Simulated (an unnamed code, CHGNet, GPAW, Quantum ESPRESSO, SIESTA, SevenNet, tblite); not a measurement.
## Codes compared on void in P4S5 (90 atoms)

How near do other programs and methods come to a plane-wave reference for void in P4S5 (90 atoms)? A plane-wave run serves as the reference.

Method: Kohn-Sham DFT, PBE, SSSP efficiency 1.3.0 pseudopotentials, plane waves, in Quantum ESPRESSO 7.5.

### Step 1. Set-up

The cell holds 90 atoms: 40 P and 50 S. Its edges and angles: a = 19.167 Å, b = 10.966 Å, c = 13.226 Å, α = 90.0°, β = 115.6°, γ = 90.0°. It derives from P4S5 (P2_1/m (measured, COD)), repeated 3×1×2. P2_1/m (COD entry) P4S5 (cell 6.389, 10.97, 6.613, 90, 115.7, 90), 3 x 1 x 2 conventional cells, the 8 P, 10 S nearest the centre removed; not relaxed, displaced by a Gaussian of 0.02 Å. Then every atom was moved at random, 0.02 Å r.m.s. a Cartesian component. Nearest the centre at fractional (0.533, 0.525, 0.521): P50 at 4.50 Å, P51 at 4.58 Å, S53 at 4.81 Å, S43 at 4.87 Å, S54 at 4.93 Å, S10 at 4.98 Å, P81 at 5.01 Å, S57 at 5.08 Å.

### Step 2. Plane-wave reference

pw.in

```
&control
  calculation = 'scf'
  pseudo_dir = './pseudo'
  outdir = './tmp'
  disk_io = 'none'
  tprnfor = .true.
  tstress = .true.
/
&system
  ibrav = 0
  nat = 90
  ntyp = 2
  ecutwfc = 45
  ecutrho = 360
  nosym = .true.
  occupations = 'smearing'
  smearing = 'fd'
  degauss = 0.003675
/
&electrons
  conv_thr = 4.5e-07
  electron_maxstep = 100
  mixing_beta = 0.2
  mixing_mode = 'local-TF'
  diagonalization = 'david'
/
ATOMIC_SPECIES
P 30.974 P.upf
S 32.060 S.upf
CELL_PARAMETERS angstrom
19.16700 0.00000 0.00000
0.00000 10.96600 0.00000
-5.72517 0.00000 11.92265
ATOMIC_POSITIONS crystal
P 0.14067 0.14694 0.42753
P 0.19408 0.64858 0.06998
P 0.19121 0.85576 0.07239
P 0.14098 0.35497 0.43003
P 0.28875 0.24802 0.38909
P 0.03930 0.75349 0.11373
P 0.09536 0.24854 0.16871
P 0.23841 0.74857 0.33273
S 0.07464 0.10632 0.25954
S 0.26070 0.60473 0.24569
S 0.25944 0.89994 0.24164
S 0.07722 0.39214 0.25557
[... 74 atom lines left out ...]
S 0.74275 0.89470 0.53850
S 0.92458 0.39229 0.96369
S 0.88061 0.25117 0.70646
S 0.78634 0.75467 0.79131
K_POINTS gamma
```

The run is started by

```bash
$ OMP_NUM_THREADS=1 mpirun -np 4 pw.x -in pw.in > output.txt
```

The program printed:

```text
Program PWSCF
     gamma-point specific algorithms are used
     one sub-group per band group will be used
     scalapack distributed-memory algorithm (size of sub-group:  2*  2 procs)
     Parallelization info
     sticks:   dense  smooth     PW     G-vecs:    dense   smooth      PW
     Min        5378    2690    671               487629   172434   21547
     Max        5380    2692    674               487632   172438   21550
     Sum       21515   10763   2693              1950525   689743   86193
     bravais-lattice index     =            0
     lattice parameter (alat)  =      36.2204  a.u.
     unit-cell volume          =   16911.0970 (a.u.)^3
     number of atoms/cell      =           90
     number of atomic types    =            2
[... lines left out ...]
     scf convergence threshold =      4.5E-07
[... lines left out ...]
     number of k points=     1  Fermi-Dirac smearing, width (Ry)=  0.0037
[... lines left out ...]
     total energy              =   -1766.65323867 Ry
[... lines left out ...]
     total energy              =   -1766.47703892 Ry
[... lines left out ...]
     total energy              =   -1766.44633770 Ry
[... lines left out ...]
     c_bands:  1 eigenvalues not converged
[... lines left out ...]
     total energy              =   -1766.44049507 Ry
[... lines left out ...]
     total energy              =   -1766.44049510 Ry
[... lines left out ...]
   -13.5436 -13.4255 -13.3818 -13.3564 -13.3077 -13.1856 -13.1056 -12.8719
   -12.7976 -12.5058 -12.2470 -12.1780 -12.0991 -12.0883 -12.0438 -11.8880
   -11.7671 -11.7318 -11.6682 -11.6327 -11.5438 -11.5057 -11.4788 -11.4509
[...]
5.3039   5.3274   5.3480   5.3943   5.4362   5.4386   5.4633   5.5498
     5.5775   5.5995   5.6555   5.7095   5.7651   5.7752   5.8263   5.8679
     5.9238   5.9536   5.9981   6.0472
     the Fermi energy is     2.6501 ev
!    total energy              =   -1766.44049484 Ry
     estimated scf accuracy    <       0.00000036 Ry
     smearing contrib. (-TS)   =      -0.02244014 Ry
     internal energy E=F+TS    =   -1766.41805469 Ry
     The total energy is F=E-TS. E is the sum of the following terms:
     one-electron contribution =   -1069.94798850 Ry
     hartree contribution      =     712.94885499 Ry
     xc contribution           =    -593.39028036 Ry
     ewald contribution        =    -816.02864082 Ry
     convergence has been achieved in  27 iterations
     Forces acting on atoms (cartesian axes, Ry/au):
     atom    1 type  1   force =    -0.02280037   -0.00793649    0.02052245
     atom    2 type  1   force =    -0.00371358   -0.01418774    0.01434086
     atom    3 type  1   force =     0.02159821    0.01228498   -0.00275212
[...]
atom   89 type  2   force =    -0.00061239    0.00414943    0.01806417
     atom   90 type  2   force =     0.06011309   -0.00641143    0.00604425
     Total force =     0.392419     Total SCF correction =     0.001316
     Computing stress (Cartesian axis) and pressure
          total   stress  (Ry/bohr**3)                   (kbar)     P=       11.30
   0.00005475  -0.00001279  -0.00001416            8.05       -1.88       -2.08
  -0.00001279   0.00012229   0.00001308           -1.88       17.99        1.92
  -0.00001416   0.00001308   0.00005340           -2.08        1.92        7.85
     Message from routine punch:
     Nothing written, as per user request (disk_io='none')
```

Run time: 11 min. Hardware: 4 MPI ranks of Intel Xeon 6975P-C (Granite Rapids), shared host; peak memory 6.8 GiB; 45 min of CPU time.

Banners, paths, timers and routine set-up lines are dropped from the logs unmarked, and long logs keep their key lines alone; longer cuts are marked.

Numbers from this run:

```
r.m.s. force component : 0.614 eV/Å
longest force          : 2.958 eV/Å
pressure               : 1.13 GPa
```

### Step 3. Structure statistics

Pair distribution functions g(r), in bins of 0.1 Å:

```
r (Å)  total   S-S    S-P   P-P
 1.95   0.00  0.00   0.00  0.00
 2.05   4.38  0.00   8.87  0.00
 2.15   5.50  0.00  11.10  0.00
 2.25   0.88  0.00   0.40  3.46
 2.35   0.27  0.00   0.00  1.34
 2.45   0.00  0.00   0.00  0.00
 2.55   0.00  0.00   0.00  0.00
 2.65   0.00  0.00   0.00  0.00
 2.75   0.00  0.00   0.00  0.00
 2.85   0.00  0.00   0.00  0.00
 2.95   0.00  0.00   0.00  0.00
 3.05   0.05  0.17   0.00  0.00
 3.15   0.54  1.76   0.00  0.00
 3.25   0.47  0.92   0.00  0.93
 3.35   2.75  3.69   0.70  6.43
 3.45   2.74  3.10   2.53  2.71
 3.55   2.73  1.89   2.76  3.97
 3.65   1.81  1.19   1.95  2.44
 3.75   1.89  4.20   0.78  1.05
 3.85   1.00  1.08   0.40  2.35
 3.95   0.89  1.43   0.90  0.00
 4.05   1.44  2.14   1.58  0.00
 4.15   0.31  0.09   0.58  0.00
 4.25   0.90  0.35   1.60  0.00
 4.35   0.91  1.43   0.94  0.00
 4.45   0.38  0.49   0.46  0.00
 4.55   0.64  0.69   0.87  0.00
 4.65   2.29  2.35   2.89  0.69
 4.75   1.03  1.42   1.11  0.22
 4.85   0.77  0.47   1.27  0.00
 4.95   0.38  0.65   0.37  0.00
 5.05   0.71  0.00   1.13  0.78
 5.15   1.21  0.00   1.35  2.72
 5.25   0.31  0.00   0.58  0.09
 5.35   0.33  0.72   0.21  0.00
 5.45   0.86  0.22   1.54  0.17
 5.55   1.29  0.57   1.52  1.85
 5.65   1.45  1.35   1.32  1.95
 5.75   1.28  0.24   1.48  2.42
 5.85   0.58  0.65   0.70  0.15
 5.95   0.36  0.14   0.03  1.54
 6.05   0.66  0.61   0.35  1.50
 6.15   0.95  2.23   0.13  0.99
 6.25   1.21  1.56   1.30  0.45
```

Bonds by pair of elements; cutoffs follow the first minimum of g(r), held within bounds set by covalent radii, and pairs that aren't listed don't count as bonded (cutoffs were set anew for this text, so counts can differ from the run's own analysis):

```
pair A-B  cutoff (Å)  bonds  mean length (Å)  spread (Å)  shortest (Å)  B about A  A about B
     S-P        2.58     91             2.11        0.04          2.02       1.82       2.27
     P-P        2.42     10             2.29       0.048          2.24        0.5        0.5
```

How many atoms have how many bonded neighbours:

```
element  mean  0  1   2   3
      P  2.77  0  0   9  31
      S  1.82  1  7  42   0
```

Rings of the network by King's shortest-path rule, up to 12 atoms, one path for each pair of neighbours; H, halogens, alkali and alkaline-earth atoms are left out, and the last column divides by all other atoms, bonded or not:

```
ring size (atoms)  rings  per network atom
                5     17             0.189
                6     13             0.144
                7      1             0.011
                8      1             0.011
```

### Step 4. The ladder

The programs:
- CHGNet: machine-learned potential, published weights.
- GPAW 26.7.0: PAW with atomic orbitals (LCAO), plane waves or a real-space grid of spacing h.
- SIESTA 5.4.2: numerical atomic orbitals, whose automatically made sets are far from complete, with PseudoDojo norm-conserving potentials that we converted to its format (checked against plane waves on the same files for H, C, O, Si, Ge and Ca alone); labels give functional, basis size, energy shift and mesh cutoff.
- SevenNet: machine-learned potential, published weights.
- tblite 0.8.0: extended tight binding, driven from Python.

All use the same cell and atoms; the electronic-structure runs use the same k-mesh, and an electronic temperature of 580 K (0.05 eV) where levels are smeared.

Differences are against the plane-wave reference, forces as r.m.s. over components; share is that over the reference's r.m.s. force, slope the least-squares factor from reference forces to these. Total energies of different programs have different zeros and aren't compared.

```
                                                         run  Δ force, r.m.s. (meV/Å)  share (%)  slope  Δ pressure (GPa)  cores  CPU time  memory (GiB)
                                                   reference                        -          -      -                 -      4    45 min           6.8
                                     CHGNet r2SCAN potential                      427       69.5  0.384             -1.77      1         -             -
                                 GPAW PBE, LCAO dzp, h 0.2 Å                      241       39.3  1.041                 -      1         -             -
                    GPAW PBE, LCAO sz(dzp), h 0.2 Å (coarse)                     2913        474  1.421                 -      1         -             -
                   GPAW PBE, LCAO szp(dzp), h 0.2 Å (coarse)                      770        125  1.085                 -      1         -             -
                              GPAW revPBE, LCAO dzp, h 0.2 Å                      250       40.7  1.051                 -      1         -             -
SIESTA BLYP, PBE potentials, DZP, shift 0.01 Ry, mesh 300 Ry                      443       72.2  1.028              2.38      2         -             -
                 SIESTA PBE, DZP, shift 0.01 Ry, mesh 300 Ry                      204       33.2  1.010            -0.576      2         -             -
        SIESTA PBE, DZP, shift 0.04 Ry, mesh 300 Ry (coarse)                      239       38.9  1.117             -8.57      2         -             -
         SIESTA PBE, SZ, shift 0.01 Ry, mesh 300 Ry (coarse)                     3025        493  1.475              18.2      1         -             -
                                        SevenNet 0 potential                      277       45.1  0.756            -0.787      1         -             -
                                     SevenNet l3i5 potential                      221       35.9  0.825            -0.480      1         -             -
                                             tblite GFN1-xTB                      407       66.3  1.209             -4.66      1         -             -
                                             tblite GFN2-xTB                      237       38.6  1.056             -1.90      1         -             -
```

Rows marked coarse were listed beforehand as settings not expected to be converged; some can still land near the reference.

CPU time is summed over cores on a shared host, where runs went side by side, so it is rough. Memory under MPI is the largest rank's times the ranks.

Mean charges by element (e), by run and scheme:

```
                                                         run     scheme      P      S
SIESTA BLYP, PBE potentials, DZP, shift 0.01 Ry, mesh 300 Ry  Hirshfeld  +0.08  -0.06
                 SIESTA PBE, DZP, shift 0.01 Ry, mesh 300 Ry  Hirshfeld  +0.07  -0.06
                                             tblite GFN1-xTB   Mulliken  +0.13  -0.11
                                             tblite GFN2-xTB   Mulliken  +0.13  -0.10
```

### Step 5. What came out

| Quantity | Value |
| --- | --- |
| reference r.m.s. force component | 0.614 eV/Å |
| nearest in forces | SIESTA PBE, DZP, shift 0.01 Ry, mesh 300 Ry, 33 % |
| farthest in forces | SIESTA PBE, SZ, shift 0.01 Ry, mesh 300 Ry (coarse), 493 % |

What this shows: The PBE runs in local orbitals, coarse settings apart, differ by 33 % (SIESTA PBE, DZP, shift 0.01 Ry, mesh 300 Ry) to 39 % (GPAW PBE, LCAO dzp, h 0.2 Å); basis, grid and potentials can all enter. Tight binding differs by 39 % (tblite GFN2-xTB) to 66 % (tblite GFN1-xTB); it is another model, with fitted parameters of its own, and the xTB methods hold dispersion. Machine-learned potentials differ by 36 % (SevenNet l3i5 potential) to 69 % (CHGNet r2SCAN potential); they were trained on other programs' data, some at another functional. Among those trained on PBE data the slope goes as low as 0.76, with a correlation of 0.89, so directions differ as well as sizes. Rows with another functional or a dispersion term differ by 41 % (GPAW revPBE, LCAO dzp, h 0.2 Å) to 72 % (SIESTA BLYP, PBE potentials, DZP, shift 0.01 Ry, mesh 300 Ry), which mixes the change of model with differences of basis and potentials, some of them made for another functional. Runs with settings chosen to be coarse differ by 39 % (SIESTA PBE, DZP, shift 0.04 Ry, mesh 300 Ry) to 493 % (SIESTA PBE, SZ, shift 0.01 Ry, mesh 300 Ry), their programs' other errors included. In pressure, SIESTA PBE, SZ, shift 0.01 Ry, mesh 300 Ry misses by +18.2 GPa, at the same functional. Charges hang on model, scheme and program or settings: among these rows the mean for P runs from +0.07 to +0.13 e. In the reference: levels near the Fermi energy are neither full nor empty under the smearing, so no gap is quoted. In the reference: By these cutoffs 78 % of P atoms have 3 and 84 % of S atoms have 2 bonded neighbours. Periodic xTB results under one method name differ between programs and library versions. The reference's pressure holds the uncorrected Pulay stress of its 45 Ry basis, so small pressure differences, and their order, may be the reference's own error. Machine-learned potentials mimic data converged in k, so the reference's own k-point error enters their differences. The runs have no spin polarisation, so any moments at edges, vacancies or dangling bonds can't form. The electronic-structure runs sample only Γ, in a cell whose shortest periodic width is 11 Å, which is coarse for a cell with partly filled levels.

[Also dropped from logs without a mark: logging warnings of Python, and SIESTA's first energy breakdown and zero terms.]

[Logs are printed without paths, hosts, clocks, repeated set-up lines and the standing remarks that a program may print on its own settings, such as how far it seeks lower states.]

[Hosts, paths, dates, database ids (printed as entryN), source tags and the programs' standing remarks are cut or masked in the printed files.]
